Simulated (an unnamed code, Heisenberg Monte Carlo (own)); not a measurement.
## From J_ij to an ordering temperature, by hand: NiO

Given the computed couplings of NiO, work out by hand what they imply, and check the program's own numbers.

Method: PBEsol with U = 6 eV on Ni d; plane-wave spin-polarised DFT, collinear, default PAW files, exchange couplings from one run's states, in the unnamed code.

**What experiment says.**

“Observation and resonant x-ray optical interpretation of multi-atom resonant photoemission effects in O 1s emission from NiO” (2006, arxiv:cond-mat/0609101) quotes from earlier work for NiO, rock salt (literature value for NiO): ordering temperature (Neel temperature) 524 K [Literature value cited from another work, not measured on this sample.].

In doubt: couplings from runs with rigid moments are approximate, which bears on exchange couplings and what follows from them.

## 1. The structure

Symmetry: Fm-3m, No. 225, cubic system. Conventional cell: a = 4.172 Å, b = 4.172 Å, c = 4.172 Å, α = 90.00°, β = 90.00°, γ = 90.00°. Nearest to Ni lie 6 O at 2.09 Å. O has 6 Ni at 2.09 Å nearest. Farther neighbours and most contacts between anions are not listed.

## 2. Given

Input file input.yaml:

```yaml
crystal:
  lattice:
    - [0.0, 2.0859016414, 2.0859016414]
    - [2.0859016414, 0.0, 2.0859016414]
    - [4.1718032828, 4.1718032828, 0.0]
  atoms:
    - { symbol: Ni, position: [0.0, 0.0, 0.0], spin: 1.6 }
    - { symbol: Ni, position: [0.0, 0.0, 0.5], spin: -1.6 }
    - { symbol: O, position: [0.5, 0.5, 0.25] }
    - { symbol: O, position: [0.5, 0.5, 0.75] }
magnetization:
  spin_polarized: true
kpoints:
  mp_grid: { grid: [12, 12, 6] }
  band_path:
    path:
      - [0.0, 0.0, 0.0]
      - [0.0, 0.0, -0.5]
      - [0.3125, 0.625, 0.125]
      - [0.3125, 0.6875, 0.5]
      - [0.5, 0.5, 0.5]
      - [0.0, 0.0, 0.0]
      - [0.34375, 0.6875, 0.6875]
    npoints: 11
hamiltonian:
  xc: pbesol
  hubbard:
    sites: [{ species: Ni, l: d, u_eff: 6.0, starting_ns: occupation_matrices }]
    projectors: ortho-atomic
scf:
  occupations: { method: fermi_dirac, width: 0.1 }
  lower_state_search: "off"
output:
  write_bands: true
  eigenstates:
    nscf_kmesh: { grid: [14, 14, 7] }
    top_band: c36
    exchange_couplings: { magnetic: [{ species: Ni }] }
checkpoint:
  read: ground.run
```

On the command line:

```sh
$ dft run input.yaml --threads 4 --pin off --max-ram 8192MiB --backend cpu --events-out ev --progress --plain --runs-dir out
```

Numbers of over 12 decimals in the logs are rounded to 6 here.

Output:

```text
[...]
k-point 1 ↑: bands = [... 20 lower, 11.6337, 11.6337, 12.4748, 12.4748, 16.5687, 16.8618, 16.8618, 19.8682, ... 3 higher]
  k-point 2 ↑: bands = [... 20 lower, 11.4045, 11.4045, 12.8451, 12.8451, 16.7426, 16.7426, 17.6912, 19.5986, ... 3 higher]
  k-point 97 ↓: bands = [... 20 lower, 10.9055, 11.0904, 11.7818, 12.0777, 16.6933, 16.8522, 23.1121, 23.2935, ... 3 higher]
Occupation matrices written to <dir>
[key lines of the parts left out:]
SCF converged after 16 iterations
Magnetization: 0.0000 μB (24.0000 up, 24.0000 down)
Free energy (F): -12726.554707 eV
Fermi energy:    14.511585 eV
```

Run time: 12 min. Hardware: 4 threads of Arm Neoverse V1, shared host; peak memory 1.7 GiB; 49 min of CPU time.

This run about the antiferromagnetic state, at constrained moments, gave the couplings below. The convention is E = −Σ J_ij e_i·e_j over ordered pairs of unit vectors, so every pair counts twice and J > 0 favours parallel moments. The Ni atoms that carry the moments see the same couplings, so one of them stands for all; s is +1 for neighbours whose moment is parallel in this state and −1 for opposed ones.

```
distance (Å)  neighbours z   s  J (meV)
        2.95             6  +1      0.7
        2.95             6  -1    0.556
        4.17             6  -1    -9.29
        5.11            12  +1    0.012
        5.11            12  -1   0.0142
        5.90            12  +1    -0.25
        6.60            12  +1  -0.0207
        6.60            12  -1  -0.0141
```

Shells beyond 6.60 Å are left out: from this cut on the running sum stays, over the next shells, within 2.5 % of the sum out to 8.8 Å, so closeness to the program's value is partly built in; the exercise shows the formula.

## 3. The molecular field

Replace the neighbours of one spin by their thermal mean, ⟨e_j⟩ = s_j m ẑ. Since each pair enters the energy twice, the spin feels E = −h e_z with h = 2 J₀ m and J₀ = Σ z s J. A classical unit vector in this field has m = L(h/k_BT), and the Langevin function starts as L(x) ≈ x/3. A solution with m ≠ 0 first appears where 2 J₀/(3 k_BT) = 1.

| distance (Å) | z × s × J | term (meV) | running J₀ (meV) | 2 J₀/3k_B (K) |
| --- | --- | --- | --- | --- |
| 2.95 | 6 × (+1) × (0.7) | 4.20 | 4.20 | 32.5 |
| 2.95 | 6 × (-1) × (0.556) | -3.34 | 0.864 | 6.68 |
| 4.17 | 6 × (-1) × (-9.29) | 55.7 | 56.6 | 438 |
| 5.11 | 12 × (+1) × (0.012) | 0.144 | 56.7 | 439 |
| 5.11 | 12 × (-1) × (0.0142) | -0.170 | 56.6 | 438 |
| 5.90 | 12 × (+1) × (-0.25) | -3 | 53.6 | 415 |
| 6.60 | 12 × (+1) × (-0.0207) | -0.248 | 53.3 | 413 |
| 6.60 | 12 × (-1) × (-0.0141) | 0.169 | 53.5 | 414 |

With k_B = 0.08617 meV/K: T = 2 × 53.50 / (3 × 0.08617) = 414 K. The program, summing all shells, gives 423 K.

## 4. Energies of other orders

The energy of a collinear order is −Σ z s J a spin, with the signs s of that order. Summed by program over every pair out to 8.8 Å, against the free energies of self-consistent runs at a smearing of 0.1 eV (meV a magnetic atom, above «antiferro q=(0,0,1/2) +−»; q in fractions of the reciprocal vectors of the smallest cell):

| typed order | from the couplings | self-consistent | largest moment (μB) |
| --- | --- | --- | --- |
| ferro + | 105 | 117 | 1.71 |
| antiferro q=(0,1/2,1/2) +− | 115 | 130 | 1.71 |

## 5. What came out

| Property | Result |
| --- | --- |
| J₀ from the table | 53.5 meV |
| mean-field temperature by hand | 414 K |
| mean-field temperature of the program | 423 K |

**Reading.** The table gives J₀ = 53.5 meV and a mean-field temperature of 414 K, 2.2 % from the program's value. Summed by distance, the neighbours at 4.17 Å support the order most, with 55.7 meV. The negative terms, 4 of 8, work against the order and lower J₀ by 6.75 meV together. The couplings miss the energies of the other orders by up to 12 %; leaving out the last 1 Å of pairs moves the sums by up to 0.163 meV. Fluctuations lower the estimate: 286 K by Monte Carlo (own code), smoothed heat-capacity peak, against 423 K in mean field. Possible causes of the miss against experiment: the U used is a customary value (see the range over U); classical spins order lower than quantum ones.

**Limits.** The temperatures are classical; the common factor (S+1)/S = 2 would raise each of them, so which level comes nearest to experiment can rest on a cancellation. On simple test lattices, Monte Carlo cells of this size put the heat-capacity peak about 5 % under the transition. Couplings at another state differ pair by pair by 33 % of their summed size (both at rigid moments); this tests the other formula, not the couplings tabled. In sibling runs with other settings (the kind of rotation, the Hubbard U, the functional and Hund's J; 7 of 7 at rigid moments) the mean-field temperature, where this order stays the lowest by its couplings, runs from 301 to 743 K. This exercise is set only for crystals whose listed pairs give the program's mean-field value within 4 %, so that agreement is no test of the method. Temperatures are for classical spins of fixed length. The cell is a database entry; whether it is the phase that this substance takes at low temperature was not checked, so the results belong to this structure alone. The program's own search for lower states was off in the run that this rests on.

Computed beside measured:

| quantity | measured | mean field, by hand | Monte Carlo (own code), smoothed heat-capacity peak |
| --- | --- | --- | --- |
| ordering temperature (K) | 524 | 414 (-21.0 %) | 286 (-45.4 %) |

Measured values from arxiv:cond-mat/0609101 (2006).

Verdict: For the ordering temperature, of the levels listed nearest comes mean field, by hand (-21.0 %) and farthest Monte Carlo (own code), smoothed heat-capacity peak (-45.4 %). No cell relaxation is part of this session.

[Logs and program files are shortened in this print: banners, set-up blocks, solver, clock and traceback lines can be left out without a mark of their own.]

[Logs are printed without paths, hosts, clocks, repeated set-up lines and the standing remarks that a program may print on its own settings, such as how far it seeks lower states.]

[Hosts, paths, dates, database ids (printed as entryN), source tags and the programs' standing remarks are cut or masked in the printed files.]

[Where a cell is said to come from a database of computed structures, the database is the Materials Project.]
